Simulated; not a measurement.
## Li2In with a In vacancy: spectral function in the small cell's zone

Aim: the bands of Li2In with a In vacancy unfolded onto the small cell's zone, to see what the defect does to them. Spin–orbit coupling is left out of the bands throughout.

Program: an electronic-structure code. Level of theory: DFT, PBEsol, plane-wave PAW, default files, scalar-relativistic. Results are calculated unless marked as measured.

### Step 1. The host crystal

Symmetry: Cmcm, No. 63, orthorhombic system. Conventional cell: a = 4.693 Å, b = 10.060 Å, c = 4.680 Å, α = 90.00°, β = 90.00°, γ = 90.00°. Nearest to In lie 6 Li at 2.81 to 2.94 Å and 2 In at 2.93 Å. Li has 6 Li at 2.81 to 2.95 Å and 2 In at 2.94 Å nearest. Li has 4 Li at 2.81 to 2.89 Å and 4 In at 2.81 to 2.90 Å nearest. Farther neighbours are not listed.

### Step 2. The host crystal

The perfect host is the reference for the supercell.

The input, input.yaml:

```yaml
crystal:
  lattice:
    - [2.34663606, -5.029842545, 0.0]
    - [2.34663606, 5.029842545, 0.0]
    - [0.0, 0.0, 4.67951371]
  atoms:
    - { symbol: In, position: [0.08731009, 0.91268991, 0.75] }
    - { symbol: In, position: [0.91268991, 0.08731009, 0.25] }
    - { symbol: Li, position: [0.41054754, 0.58945246, 0.75] }
    - { symbol: Li, position: [0.58945246, 0.41054754, 0.25] }
    - { symbol: Li, position: [0.75735456, 0.24264544, 0.75] }
    - { symbol: Li, position: [0.24264544, 0.75735456, 0.25] }
kpoints:
  mp_grid: { grid: [6, 6, 6] }
scf:
  occupations: { method: fermi_dirac, width: 0.05 }
  n_extra_bands: 4
hamiltonian:
  xc: pbesol
  pseudopotentials: { kind: paw }
output:
  forces: true
  stress: true
```

On the command line:

```console
> dft run input.yaml --threads 4 --pin off --max-ram 10240MiB --backend cpu --events-out ev --progress --plain --runs-dir out
```

Numbers of over 12 decimals in the logs are rounded to 6 here.

The program printed:

```text
scf.n_extra_bands = 4 over 19 filled bands (N_el = 38.0): the run solves 23 bands
Engine: dft, x86_64-unknown-linux-gnu
Pseudopotentials: kind: paw
Pseudopotential: In, paw, valence charge 13, recommended cutoff 420 eV (normal), In.paw
Pseudopotential: Li, paw, valence charge 3, recommended cutoff 420 eV (normal), Li.paw
Functional definition: PBEsol
  exchange = pbesol_x
  correlation = pbesol_c
Crystal: 6 atoms, lattice volume = 110.467 Å³
Basis set: ecut = 420 eV, 2157 PW (Γ), exchange–correlation on 80×80×64 points (8 copies of the dense FFT grid, shifted against one another)
Bands: 23, of which v1, the nominal top of the filled ones, is band 19 counted from 1 (18 counted from 0)
Symmetry: 8 space group operations
Space group: Cmcm (ITA 63), of the structure as read, at distance tolerance 4.8e-5 Å
k-points: 52 of 216
Non-local potential: In, projectors of the file, l = 0: 2, l = 1: 2, l = 2: 2, l = 3: 2
Non-local potential: Li, projectors of the file, l = 0: 3, l = 1: 2, l = 2: 1
PAW form: soft (Blöchl's): semilocal exchange-correlation on the pseudo side does not see the compensation charge
PAW frozen core: In, regenerated for the run's functional, and the local potential with it (the file was generated under x = pbe(κ = 0.804, μ = 0.219515), c = pbe(β = 0.066725))
PAW one-centre angular grid: In, 590 points (default); XC on 64 Gauss nodes
PAW one-centre angular grid: Li, 110 points (default); XC on 64 Gauss nodes
Initial density: superposition of atomic densities (neutral atoms: chi_scale 0, normalization atom), corrected by the library's trained network
Initial wavefunctions: pseudopotential atomic-orbital guess
Functional: x = pbesol(κ = 0.804, μ = 0.123457), c = pbesol(β = 0.046)
SCF iter   1: F=—  HF=-11864.718430 eV  |F-HF|=—  |Δ(HF+E_count)|=         —  Δρ=3.00e-3  dr2=8.95e-3  ethr=1.77e-3  ⟨swp⟩=6.7  Hψ=6024  notcnv=0
preconditioner: auto → Kerker (q_TF=auto, 2.284 Å⁻¹)  [metal: Δε(μ)=0.037 eV  Ē_g=12.847 eV  σ=0.050 eV  W_gap=0.18  n_scr=20 (ndim 8)  ℏωp=19.4 eV  f_vac=0.000  D(μ)=1.55/eV (n_scr^D=8)]
SCF iter   2: F=—  HF=-11864.713096 eV  |F-HF|=—  |Δ(HF+E_count)|=   5.33e-3  Δρ=1.39e-3  dr2=2.62e-3  ethr=2.36e-5  ⟨swp⟩=2.8  Hψ=2667  notcnv=0
SCF iter   3: F=—  HF=-11864.712089 eV  |F-HF|=—  |Δ(HF+E_count)|=   1.01e-3  Δρ=3.75e-4  dr2=2.89e-4  ethr=6.90e-6  ⟨swp⟩=2.2  Hψ=2082  notcnv=0
SCF iter   4: F=—  HF=-11864.712040 eV  |F-HF|=—  |Δ(HF+E_count)|=   4.95e-5  Δρ=9.27e-5  dr2=1.16e-5  ethr=7.59e-7  ⟨swp⟩=2.8  Hψ=1895  notcnv=0
SCF iter   5: F=—  HF=-11864.712036 eV  |F-HF|=—  |Δ(HF+E_count)|=   4.15e-6  Δρ=4.53e-5  dr2=2.09e-6  ethr=3.06e-8  ⟨swp⟩=2.0  Hψ=1960  notcnv=0
SCF iter   6: F=—  HF=-11864.712035 eV  |F-HF|=—  |Δ(HF+E_count)|=   8.78e-7  Δρ=9.90e-6  dr2=1.92e-7  ethr=5.49e-9  ⟨swp⟩=2.0  Hψ=1835  notcnv=0
SCF iter   7: F=-11864.712035 eV  HF=-11864.712035 eV  |F-HF|=4.18e-9  |Δ(HF+E_count)|=   3.91e-8  Δρ=2.63e-6  dr2=8.61e-9  ethr=2.63e-10  ⟨swp⟩=4.0  Hψ=3636  notcnv=0
SCF 1 converged in 7 iterations: F = -11864.712035 eV  dr2 = 8.61e-9
  greatest PAW one-centre occupation: 1.000 electrons in one spin orbital (limit 2), on the Li atom at site 5 (counted from 0), in its partial waves of l = 0
SCF converged after 7 iterations
Free energy (F): -11864.712035 eV
Harris-Foulkes:  -11864.712035 eV  (|F-HF|=4.18e-9)
Internal energy: -11864.699420 eV  (E = F + TS)
E sigma→0 (E₀):  -11864.705728 eV
Entropy (-TS):   -0.012615 eV (-2.102 meV/atom)
Fermi energy:    5.704405 eV
--- Per-component energies (eV) ---
  E_band       = -458.687475
  E_kinetic    = 574.058989
  E_local      = -3143.713492  (includes V_loc(G=0)·N_el)
  E_nonlocal   = 601.111795
  E_hartree    = 1207.079986
  E_xc         = -470.221647
  E_vxc        = -255.852891  (∫ρ·V_xc dr)
  E_paw        = -8243.720697  (= ΣΔE_a)
  E_vpaw       = -648.454710  (= ΣTr[D̂ρ^β])
  E_aug_tail   = 0.000116  (compensation charges beyond the density's cutoff)
  E_ewald      = -2389.766275
  E_core_change = 0.471805  (= ΣΔE_core)
  E_smearing   = -0.012615  (= −TS)
  E_closure    = -0.000000  (closes the sum)
  Σ components = -11864.712035   (vs F -11864.712035, Δ=0.00e0)
--- Forces (eV/Å), atoms counted from 1 ---
  atom   1  In     0.00000000    -0.08121036     0.00000000
  atom   2  In     0.00000000     0.08121036     0.00000000
  atom   3  Li     0.00000000    -0.00692585    -0.00000000
  atom   4  Li     0.00000000     0.00692585     0.00000000
  atom   5  Li     0.00000000     0.02452766    -0.00000000
  atom   6  Li     0.00000000    -0.02452766     0.00000000
  max |Σ_I F_I| component: 3.47e-18 eV/Å
--- Stress (GPa, compression-positive) ---
       -0.510033       0.000000      -0.000000
        0.000000      -0.507683      -0.000000
       -0.000000      -0.000000      -0.793686
  P = ⅓ Tr σ = -0.6038 GPa (-6.038 kbar)
```

Elapsed: 1.7 s, on 4 threads of Intel Xeon at 2.60GHz (Ice Lake), shared host; peak memory 0.52 GiB; 5.9 s of CPU time.

Reading the cycles: dr2 is the Hartree energy of the density residual (eV), the measure of convergence; HF is the Harris–Foulkes estimate of the energy, which meets the free energy F at convergence.

Numbers from this step:

```yaml
free_energy: -11864.7120 eV
energy_at_zero_smearing: -11864.7057 eV
smearing_term_ts: 0.01261 eV
fermi_energy: 5.704 eV
symmetry_operations: 8
pressure: -0.6038 GPa
```

The run ends at a pressure of -0.60 GPa, with forces up to 0.081 eV/Å.

### Step 3. Relaxation

System of this step: Li16In7. The cell holds 23 atoms: 7 In and 16 Li. Cell: a = 7.260 Å, b = 7.260 Å, c = 8.652 Å, α = 82.0°, β = 82.0°, γ = 80.3°. It derives from Li2In. How the cell was made: vacancy; removed: In. Nearest the centre at fractional (0.310, 0.060, 0.456): Li22 at 2.81 Å, Li20 at 2.81 Å, Li18 at 2.90 Å, Li17 at 2.90 Å, In5 at 2.93 Å, In7 at 2.93 Å, Li10 at 2.94 Å, Li9 at 2.94 Å.

Atoms near a foreign or missing neighbour move off the ideal sites, so they are relaxed first.

The input, input.yaml:

```yaml
crystal:
  lattice:
    - [-2.34663606, 5.029842545, -4.67951371]
    - [-2.34663606, 5.029842545, 4.67951371]
    - [7.03990818, 5.029842545, 0.0]
  atoms:
    - { symbol: In, position: [0.5595174325, 0.3095174325, 0.956344955] }
    - { symbol: In, position: [0.8095174325, 0.5595174325, 0.456344955] }
    - { symbol: In, position: [0.0595174325, 0.8095174325, 0.956344955] }
    - { symbol: In, position: [0.9404825675, 0.1904825675, 0.043655045] }
    - { symbol: In, position: [0.1904825675, 0.4404825675, 0.543655045] }
    - { symbol: In, position: [0.4404825675, 0.6904825675, 0.043655045] }
    - { symbol: In, position: [0.6904825675, 0.9404825675, 0.543655045] }
    - { symbol: Li, position: [0.067089345, 0.817089345, 0.29472623] }
    - { symbol: Li, position: [0.317089345, 0.067089345, 0.79472623] }
    - { symbol: Li, position: [0.567089345, 0.317089345, 0.29472623] }
    - { symbol: Li, position: [0.817089345, 0.567089345, 0.79472623] }
    - { symbol: Li, position: [0.182910655, 0.432910655, 0.20527377] }
    - { symbol: Li, position: [0.432910655, 0.682910655, 0.70527377] }
    - { symbol: Li, position: [0.682910655, 0.932910655, 0.20527377] }
    - { symbol: Li, position: [0.932910655, 0.182910655, 0.70527377] }
    - { symbol: Li, position: [0.80698408, 0.55698408, 0.12132272] }
    - { symbol: Li, position: [0.05698408, 0.80698408, 0.62132272] }
    - { symbol: Li, position: [0.30698408, 0.05698408, 0.12132272] }
    - { symbol: Li, position: [0.55698408, 0.30698408, 0.62132272] }
    - { symbol: Li, position: [0.44301592, 0.69301592, 0.37867728] }
    - { symbol: Li, position: [0.69301592, 0.94301592, 0.87867728] }
    - { symbol: Li, position: [0.94301592, 0.19301592, 0.37867728] }
    - { symbol: Li, position: [0.19301592, 0.44301592, 0.87867728] }
kpoints:
  mp_grid: { grid: [4, 4, 4] }
scf:
  occupations: { method: fermi_dirac, width: 0.05 }
  n_extra_bands: 24
hamiltonian:
  xc: pbesol
  pseudopotentials: { kind: paw }
output:
  forces: true
relax:
  f_tol: 0.04
  max_steps: 40
```

The program printed:

```text
[...]
Crystal: 23 atoms, lattice volume = 441.866 Å³
Basis set: ecut = 420 eV, 8633 PW (Γ), exchange–correlation on 100×100×120 points (8 copies of the dense FFT grid, shifted against one another)
Bands: 94, of which v1, the nominal top of the filled ones, is band 70 counted from 1 (69 counted from 0)
Symmetry: 2 space group operations
[...]
k-points: 24 of 64 (time reversal used)
[...]
SCF iter   1: F=—  HF=-41931.808909 eV  |F-HF|=—  |Δ(HF+E_count)|=         —  Δρ=3.20e-3  dr2=1.32e-1  ethr=1.77e-3  ⟨swp⟩=7.4  Hψ=10985  notcnv=0  defer=177
[...]
SCF iter   6: F=-41931.763346 eV  HF=-41931.763348 eV  |F-HF|=1.83e-6  |Δ(HF+E_count)|=   7.54e-6  Δρ=1.99e-5  dr2=4.30e-6  ethr=2.39e-8  ⟨swp⟩=1.9  Hψ=6714  notcnv=0
SCF 1 converged in 6 iterations: F = -41931.763346 eV  dr2 = 4.30e-6
[...]
relax step   1: F+E_penalty+E_count = -41931.76334650 eV  Δ(F+E_penalty+E_count) = +0.000e0 eV  max|allowed force component| = 3.259e-1 eV/Å  Δτ_max = 0.0000 Å  (6 SCF iters, dr2 threshold 4.00e-5 eV, accepted)
[...]
iter 1 solved again at ethr=1.79e-4 eV; its pass at ethr=3.10e-3 eV (dr2=2.48e-1 eV) is discarded
[...]
SCF iter   6: F=-41931.889059 eV  HF=-41931.889061 eV  |F-HF|=1.33e-6  |Δ(HF+E_count)|=   2.01e-6  Δρ=1.43e-5  dr2=3.14e-6  ethr=4.78e-9  ⟨swp⟩=4.0  Hψ=5837  notcnv=0
SCF 2 converged in 6 iterations: F = -41931.889059 eV  dr2 = 3.14e-6
[...]
relax step   2: F+E_penalty+E_count = -41931.88905938 eV  Δ(F+E_penalty+E_count) = -1.257e-1 eV  max|allowed force component| = 8.982e-2 eV/Å  Δτ_max = 0.1950 Å  (6 SCF iters, dr2 threshold 6.64e-6 eV, accepted)
SCF iter   1: F=—  HF=-41931.923821 eV  |F-HF|=—  |Δ(HF+E_count)|=         —  Δρ=1.76e-3  dr2=3.24e-2  ethr=4.90e-4  ⟨swp⟩=5.1  Hψ=4579  notcnv=0  defer=336
[...]
SCF iter   7: F=-41931.917140 eV  HF=-41931.917140 eV  |F-HF|=3.10e-8  |Δ(HF+E_count)|=   9.93e-8  Δρ=3.02e-6  dr2=8.30e-8  ethr=7.19e-11  ⟨swp⟩=2.8  Hψ=6899  notcnv=0
SCF 3 converged in 7 iterations: F = -41931.917140 eV  dr2 = 8.30e-8
relax step   3: F+E_penalty+E_count = -41931.91713991 eV  Δ(F+E_penalty+E_count) = -2.808e-2 eV  max|allowed force component| = 5.093e-2 eV/Å  Δτ_max = 0.0940 Å  (7 SCF iters, accepted)
[...]
relax step   4: F+E_penalty+E_count = -41931.92536694 eV  Δ(F+E_penalty+E_count) = -8.227e-3 eV  max|allowed force component| = 1.886e-2 eV/Å  Δτ_max = 0.1467 Å  (7 SCF iters, accepted)
SCF iter   1: F=—  HF=-41931.927362 eV  |F-HF|=—  |Δ(HF+E_count)|=         —  Δρ=6.73e-4  dr2=5.30e-3  ethr=3.81e-5  ⟨swp⟩=3.9  Hψ=3898  notcnv=0  defer=339
[...]
SCF iter   6: F=-41931.926590 eV  HF=-41931.926590 eV  |F-HF|=3.36e-8  |Δ(HF+E_count)|=   3.50e-8  Δρ=2.45e-6  dr2=6.85e-8  ethr=7.19e-11  ⟨swp⟩=4.0  Hψ=6136  notcnv=0
SCF 5 converged in 6 iterations: F = -41931.926590 eV  dr2 = 6.85e-8
relax step   5: F+E_penalty+E_count = -41931.92659006 eV  Δ(F+E_penalty+E_count) = -1.223e-3 eV  max|allowed force component| = 9.439e-3 eV/Å  Δτ_max = 0.0457 Å  (6 SCF iters, accepted)
SCF converged after 6 iterations
Free energy (F): -41931.926590 eV
[...]
Internal energy: -41931.862775 eV  (E = F + TS)
E sigma→0 (E₀):  -41931.894682 eV
Entropy (-TS):   -0.063815 eV (-2.775 meV/atom)
Fermi energy:    5.030156 eV
[...]
--- Forces (eV/Å), atoms counted from 1 ---
  atom   1  In     0.00080269     0.00943961    -0.00000000
  atom   2  In    -0.00097997    -0.00267211    -0.00000000
  atom   3  In    -0.00130950    -0.00269875    -0.00000000
  atom   4  In     0.00291629     0.00423337     0.00569909
  atom   5  In    -0.00219646    -0.00005768     0.00020564
  atom   6  In     0.00291629     0.00423337    -0.00569909
  atom   7  In    -0.00219646    -0.00005768    -0.00020564
  atom   8  Li     0.00119312    -0.00463053    -0.00000000
  atom   9  Li    -0.00171853     0.00453865    -0.00000000
  atom  10  Li    -0.00162953    -0.00053667     0.00000000
  atom  11  Li     0.00438743    -0.00210285     0.00000000
  atom  12  Li    -0.00045058    -0.00005556    -0.00077177
  atom  13  Li    -0.00085096    -0.00021766     0.00301010
  atom  14  Li    -0.00045058    -0.00005556     0.00077177
  atom  15  Li    -0.00085096    -0.00021766    -0.00301010
  atom  16  Li     0.00053279     0.00105444     0.00000000
  atom  17  Li     0.00524483    -0.00185947    -0.00000000
  atom  18  Li    -0.00649188    -0.00749863     0.00000000
  atom  19  Li    -0.00113112    -0.00214723     0.00000000
  atom  20  Li     0.00081829     0.00101822    -0.00066472
  atom  21  Li     0.00027572    -0.00035692    -0.00240282
  atom  22  Li     0.00081829     0.00101822     0.00066472
  atom  23  Li     0.00027572    -0.00035692     0.00240282
  max |Σ_I F_I| component: 7.50e-5 eV/Å
--- Relaxed structure (5 steps of the walk, 5 accepted, 0 SCFs on fresh bases) ---
  F+E_penalty+E_count = -41931.92659006 eV   max|allowed force component| = 9.439e-3 eV/Å
  atoms:
    - { symbol: In, position: [0.564175, 0.314175, 0.964983] }
    - { symbol: In, position: [0.811062, 0.561062, 0.461875] }
    - { symbol: In, position: [0.060200, 0.810200, 0.945585] }
    - { symbol: In, position: [0.943254, 0.186566, 0.053937] }
    - { symbol: In, position: [0.194715, 0.435862, 0.539004] }
    - { symbol: In, position: [0.436566, 0.693254, 0.053937] }
    - { symbol: In, position: [0.685862, 0.944715, 0.539004] }
    - { symbol: Li, position: [0.056835, 0.806835, 0.281350] }
    - { symbol: Li, position: [0.314142, 0.064142, 0.750198] }
    - { symbol: Li, position: [0.548416, 0.298416, 0.311110] }
    - { symbol: Li, position: [0.822760, 0.572760, 0.800006] }
    - { symbol: Li, position: [0.175743, 0.444030, 0.195533] }
    - { symbol: Li, position: [0.448645, 0.668816, 0.721799] }
    - { symbol: Li, position: [0.694030, 0.925743, 0.195533] }
    - { symbol: Li, position: [0.918816, 0.198645, 0.721799] }
    - { symbol: Li, position: [0.802577, 0.552577, 0.126998] }
    - { symbol: Li, position: [0.062843, 0.812843, 0.616647] }
    - { symbol: Li, position: [0.310865, 0.060865, 0.108211] }
    - { symbol: Li, position: [0.562733, 0.312733, 0.629882] }
    - { symbol: Li, position: [0.442584, 0.702779, 0.387884] }
    - { symbol: Li, position: [0.683294, 0.947586, 0.875249] }
    - { symbol: Li, position: [0.952779, 0.192584, 0.387884] }
    - { symbol: Li, position: [0.197586, 0.433294, 0.875249] }
```

Run time: 56 s. Hardware: 4 threads; peak memory 1.6 GiB; 3.6 min of CPU time.

This run has no spin polarisation although its electron count is odd.

Step by step:

```csv
step,energy less that of the first step (eV),largest force component (eV/Å)
1,0.0000,0.3259
2,-0.1257,0.0898
3,-0.1538,0.0509
4,-0.1620,0.0189
5,-0.1632,0.0094
```

Forces are held to the 2 operations that the run works with; a distortion that breaks them can't arise in this run.

The atoms that moved most (Å):

| atom | dx | dy | dz | length |
| --- | --- | --- | --- | --- |
| Li9 | -0.300 | -0.254 | 0.000 | 0.393 |
| Li10 | 0.203 | -0.105 | 0.000 | 0.229 |
| Li13 | 0.112 | 0.091 | -0.140 | 0.201 |
| Li15 | 0.112 | 0.091 | 0.140 | 0.201 |
| Li8 | -0.046 | -0.170 | 0.000 | 0.177 |
| Li14 | -0.078 | -0.029 | -0.086 | 0.119 |
| Li12 | -0.078 | -0.029 | 0.086 | 0.119 |
| Li18 | -0.111 | -0.027 | 0.000 | 0.114 |

This step gave:

| Item | Value |
| --- | --- |
| free energy | -41931.9266 eV |
| energy at zero smearing | -41931.8947 eV |
| smearing term TS | 0.06382 eV |
| Fermi energy | 5.030 eV |
| symmetry operations | 2 |

The relaxation ends 7.1 meV an atom lower, with a largest force component of 0.0094 eV/Å.

[end of part 1 of 2]

[Logs are printed without paths, hosts, clocks, repeated set-up lines and the standing remarks that a program may print on its own settings, such as how far it seeks lower states.]

[Hosts, paths, dates, database ids (printed as entryN), source tags and the programs' standing remarks are cut or masked in the printed files.]

[Maps of the electrostatic potential energy from the program leave out the sawtooth potential of an applied field or a dipole correction, so their vacuum need not be flat; work functions include it.]
